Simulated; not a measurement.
# Yb: valence-band photoemission, part 4 of 4

Aim: the valence spectrum of Yb from He I to hard X-rays, and which orbitals make each feature.

DFT, PBE, plane-wave PAW, default files, scalar-relativistic (the session's first sound run).

So far. Step 4 (With a Hubbard U): No moment survives the cycle: this start ends non-magnetic. Step 5 (With LDA): The starting moments have collapsed: the run ends non-magnetic.

### Step 8. Other settings: scf.occupations.width = 0.025

This step: DFT, PBE, plane-wave PAW, default files, scalar-relativistic; changed: scf.occupations.width = 0.025.

Some settings are changed to see whether the read-outs move.

input.yaml reads:

```yaml
crystal:
  lattice:
    - [0.0, 2.7431, 2.7431]
    - [2.7431, 0.0, 2.7431]
    - [2.7431, 2.7431, 0.0]
  atoms:
    - { symbol: Yb, position: [0.0, 0.0, 0.0], spin: 1.0 }
magnetization:
  spin_polarized: true
kpoints:
  mp_grid: { grid: [14, 14, 14] }
scf:
  occupations: { method: fermi_dirac, width: 0.025 }
  n_extra_bands: 8
hamiltonian:
  xc: pbe
  pseudopotentials: { kind: paw }
output:
  forces: true
  stress: true
  dos:
    projected: true
    de: 0.05
    e_range: [-36, 12]
    nscf_kmesh: { grid: [22, 22, 22] }
```

On the command line:

```bash
dft run input.yaml --threads 2 --pin off --max-ram 4096MiB --backend cpu --events-out ev --progress --plain --runs-dir out
```

Numbers of over 12 decimals in the logs are rounded to 6 here.

Output:

```text
[...]
Crystal: 1 atoms, lattice volume = 41.281 Å³
Basis set: ecut = 420 eV, 869 PW (Γ), exchange–correlation on 54×54×54 points (8 copies of the dense FFT grid, shifted against one another)
Bands: 20, of which v1, the nominal top of the filled ones, is band 12 counted from 1 (11 counted from 0)
Symmetry: 48 space group operations
[...]
k-points: 104 of 2744
[...]
Starting moments: Σ|m| = 1 μB on 1 of 1 site
[...]
SCF iter  15: F=-13794.983026 eV  HF=-13794.983026 eV  |F-HF|=1.38e-8  |Δ(HF+E_count)|=   6.00e-9  Δρ=2.75e-6 (↑2.75e-6 ↓2.46e-6)  dr2=1.01e-8  dr2_m=1.47e-11  M=-0.000 μB ∫|m|=0.000 μB  ethr=3.19e-11  ⟨swp⟩=2.9  Hψ=14585  notcnv=0
SCF 1 converged in 15 iterations: F = -13794.983026 eV  dr2 = 1.01e-8
[...]
SCF converged after 15 iterations
Magnetization: -0.0000 μB (12.0000 up, 12.0000 down)
Absolute magnetization: 0.0000 μB (∫|ρ↑−ρ↓|, with the PAW one-centre terms)
[...]
Per-site moments (μB) at R_I (Å): [(-8.07506687827254e-6, 1.600223)]
Free energy (F): -13794.983026 eV
[...]
Internal energy: -13794.980019 eV  (E = F + TS)
E sigma→0 (E₀):  -13794.981523 eV
Entropy (-TS):   -0.003008 eV (-3.008 meV/atom)
Fermi energy:    9.073184 eV
[...]
--- Stress (GPa, compression-positive) ---
       -2.196285       0.000000      -0.000000
        0.000000      -2.196285      -0.000000
        0.000000       0.000000      -2.196285
  P = ⅓ Tr σ = -2.1963 GPa (-21.963 kbar)
--- Band table (eV; the first three rows and the last of 208) ---
  k-point 0 ↑: bands = [... 8 lower, 8.7007, 8.7721, 8.7721, 8.7721, 11.8093, 11.8093, 11.8093, 13.6618, ... 4 higher]
  k-point 1 ↑: bands = [... 8 lower, 8.7029, 8.7671, 8.7671, 8.7723, 11.6603, 11.8621, 11.8621, 13.5970, ... 4 higher]
  k-point 2 ↑: bands = [... 8 lower, 8.7092, 8.7541, 8.7541, 8.7727, 11.2825, 11.9818, 11.9818, 13.4782, ... 4 higher]
  k-point 103 ↓: bands = [... 8 lower, 8.7102, 8.7227, 8.7419, 9.0708, 9.6716, 9.8873, 11.6053, 15.2419, ... 4 higher]
```

Run time: 16 s. Hardware: 2 threads of Arm Neoverse V2, shared host; peak memory 0.46 GiB.

Numbers from this step:

```yaml
free_energy: -13794.9830 eV
energy_at_zero_smearing: -13794.9815 eV
smearing_term_ts: 0.003008 eV
fermi_energy: 9.073 eV
pressure: -2.196 GPa
share_of_occupied_states_in_no_projected_shell: 0.0019 of the occupied states in the window
dos_at_the_fermi_level: 0.9054 states/eV/cell
```

The DOS has structure finer than the step of the table below, so its rows give means over 1 eV, whole bins alone (the curve runs from -25.7 to 6.12 eV). Peaks (eV: height): total -24.1: 38.0, -0.4: 98.1; Yb 4f -0.4: 96.6; Yb 5d 0.4: 1.97, 2.9: 2.12, 3.3: 2.17, 6.0: 2.40; Yb 6s -1.7: 0.209, 1.3: 0.143, 4.9: 0.494, 6.0: 0.877; Yb 6p* 0.1: 0.313, 1.2: 0.326, 5.0: 0.544, 6.0: 0.415.

* holds the states left over by the projection beside any projected weight of its own. The DOS by E, zero at the Fermi level; means over each step; values in states/eV/cell:

| E (eV) | total | Yb 4f | Yb 5d | Yb 6s | Yb 6p* | Yb 5p |
| --- | --- | --- | --- | --- | --- | --- |
| -25 | 0 | 0 | 0 | 0 | 0 | 0 |
| -24 | 6.00 | 3.3e-4 | 0.0522 | 0.00919 | 0 | 5.94 |
| -23 | 0 | 0 | 0 | 0 | 0 | 0 |
| -22 | 0 | 0 | 0 | 0 | 0 | 0 |
| -21 | 0 | 0 | 0 | 0 | 0 | 0 |
| -20 | 0 | 0 | 0 | 0 | 0 | 0 |
| -19 | 0 | 0 | 0 | 0 | 0 | 0 |
| -18 | 0 | 0 | 0 | 0 | 0 | 0 |
| -17 | 0 | 0 | 0 | 0 | 0 | 0 |
| -16 | 0 | 0 | 0 | 0 | 0 | 0 |
| -15 | 0 | 0 | 0 | 0 | 0 | 0 |
| -14 | 0 | 0 | 0 | 0 | 0 | 0 |
| -13 | 0 | 0 | 0 | 0 | 0 | 0 |
| -12 | 0 | 0 | 0 | 0 | 0 | 0 |
| -11 | 0 | 0 | 0 | 0 | 0 | 0 |
| -10 | 0 | 0 | 0 | 0 | 0 | 0 |
| -9 | 0 | 0 | 0 | 0 | 0 | 0 |
| -8 | 0 | 0 | 0 | 0 | 0 | 0 |
| -7 | 0 | 0 | 0 | 0 | 0 | 0 |
| -6 | 0 | 0 | 0 | 0 | 0 | 0 |
| -5 | 0.0269 | 0 | 8.1e-4 | 0.0260 | 1.1e-4 | 0 |
| -4 | 0.183 | 0 | 0.0361 | 0.145 | 0.00231 | 0 |
| -3 | 0.321 | 3.0e-4 | 0.127 | 0.187 | 0.00742 | 0 |
| -2 | 0.547 | 0.00343 | 0.325 | 0.201 | 0.0172 | 0 |
| -1 | 0.881 | 0.195 | 0.532 | 0.135 | 0.0192 | 0 |
| 0 | 15.0 | 13.7 | 1.07 | 0.0438 | 0.108 | 0 |
| 1 | 1.76 | 0.0485 | 1.50 | 0.0756 | 0.136 | 0 |
| 2 | 0.994 | 0.0101 | 0.911 | 0.0499 | 0.0221 | 0 |
| 3 | 1.74 | 0.00514 | 1.63 | 0.0738 | 0.0400 | 0 |
| 4 | 1.10 | 0.00257 | 0.921 | 0.0893 | 0.0840 | 0 |
| 5 | 1.76 | 0.00196 | 1.20 | 0.302 | 0.258 | 0 |

The two runs compared:

| quantity | this run | base run | difference |
| --- | --- | --- | --- |
| DOS at the Fermi level (states/eV/cell) | 0.9054 | 0.8685 | 0.0369 |

The free energy moves by 4.8 meV an atom against the base run, the DOS at the Fermi level from 0.87 to 0.91 states/eV.

### Step 9. Results

| Item | Value |
| --- | --- |
| least gap on the mesh and the path | under 0.05 eV or none |
| strongest listed peak within 13 eV of the zero, at 1486.7 eV | 0.3 eV binding, mostly Yb 4f |
| strongest listed peak within 13 eV of the zero, at 21.2 eV | 0.3 eV binding, mostly Yb 4f |
| Yb 4f centre of the filled part | -0.37 eV (13.9 states an atom) |
| PBE (17 s on 2 threads) | no clear gap, highest Al Kα peak within 13 eV at 0.3 eV (Yb 4f) |
| spin–orbit (4.3 min on 2 threads) | no clear gap, highest Al Kα peak within 13 eV at 0.2 eV (Yb 4f) |
| +U (94 s on 2 threads) | no clear gap, highest Al Kα peak within 13 eV at 2.4 eV (Yb 4f) |
| LDA (17 s on 2 threads) | no clear gap, highest Al Kα peak within 13 eV at 0.4 eV (Yb 4f) |
| RPBE (18 s on 2 threads) | no clear gap, highest Al Kα peak within 13 eV at 0.3 eV (Yb 4f) |
| coarse-dos (9 s on 2 threads) | no clear gap, highest Al Kα peak within 13 eV at 0.3 eV (Yb 4f) |
| other settings (16 s on 2 threads) | no clear gap, highest Al Kα peak within 13 eV at 0.3 eV (Yb 4f) |

Yb is without a gap at the base level, and its valence spectrum changes with photon energy as the shells' cross sections do. At 21.2 eV the valence spectrum has its highest listed peak within 10.8 eV at 0.3 eV (Yb 4f). At 1486.7 eV the valence spectrum has its highest listed peak within 13 eV at 0.3 eV (Yb 4f). The shell named is the one with most of the intensity, cross sections included, not always the one with most states there. At 21.2 eV the area is led by Yb 4f (50 %), at 5414.7 eV by Yb 5p (71 %), a shell that the model's window at 21.2 eV leaves out. Kohn–Sham levels aren't quasiparticle energies, so peak positions are approximate. Each run has its own recipe for the spectra (widths, photon energies, in some runs the light), so peak heights and places can differ between runs for that reason too. Band theory can't give the multiplets or the screened and unscreened peaks that open f shells show in photoemission, so the f part is a rough guide.

[Logs are printed without paths, hosts, clocks, repeated set-up lines and the standing remarks that a program may print on its own settings, such as how far it seeks lower states.]

[Hosts, paths, dates, database ids (printed as entryN), source tags and the programs' standing remarks are cut or masked in the printed files.]

[Maps of the electrostatic potential energy from the program leave out the sawtooth potential of an applied field or a dipole correction, so their vacuum need not be flat; work functions include it.]

[Peak lists hold at most the 14 tallest peaks of each spectrum; further lines can be left out.]
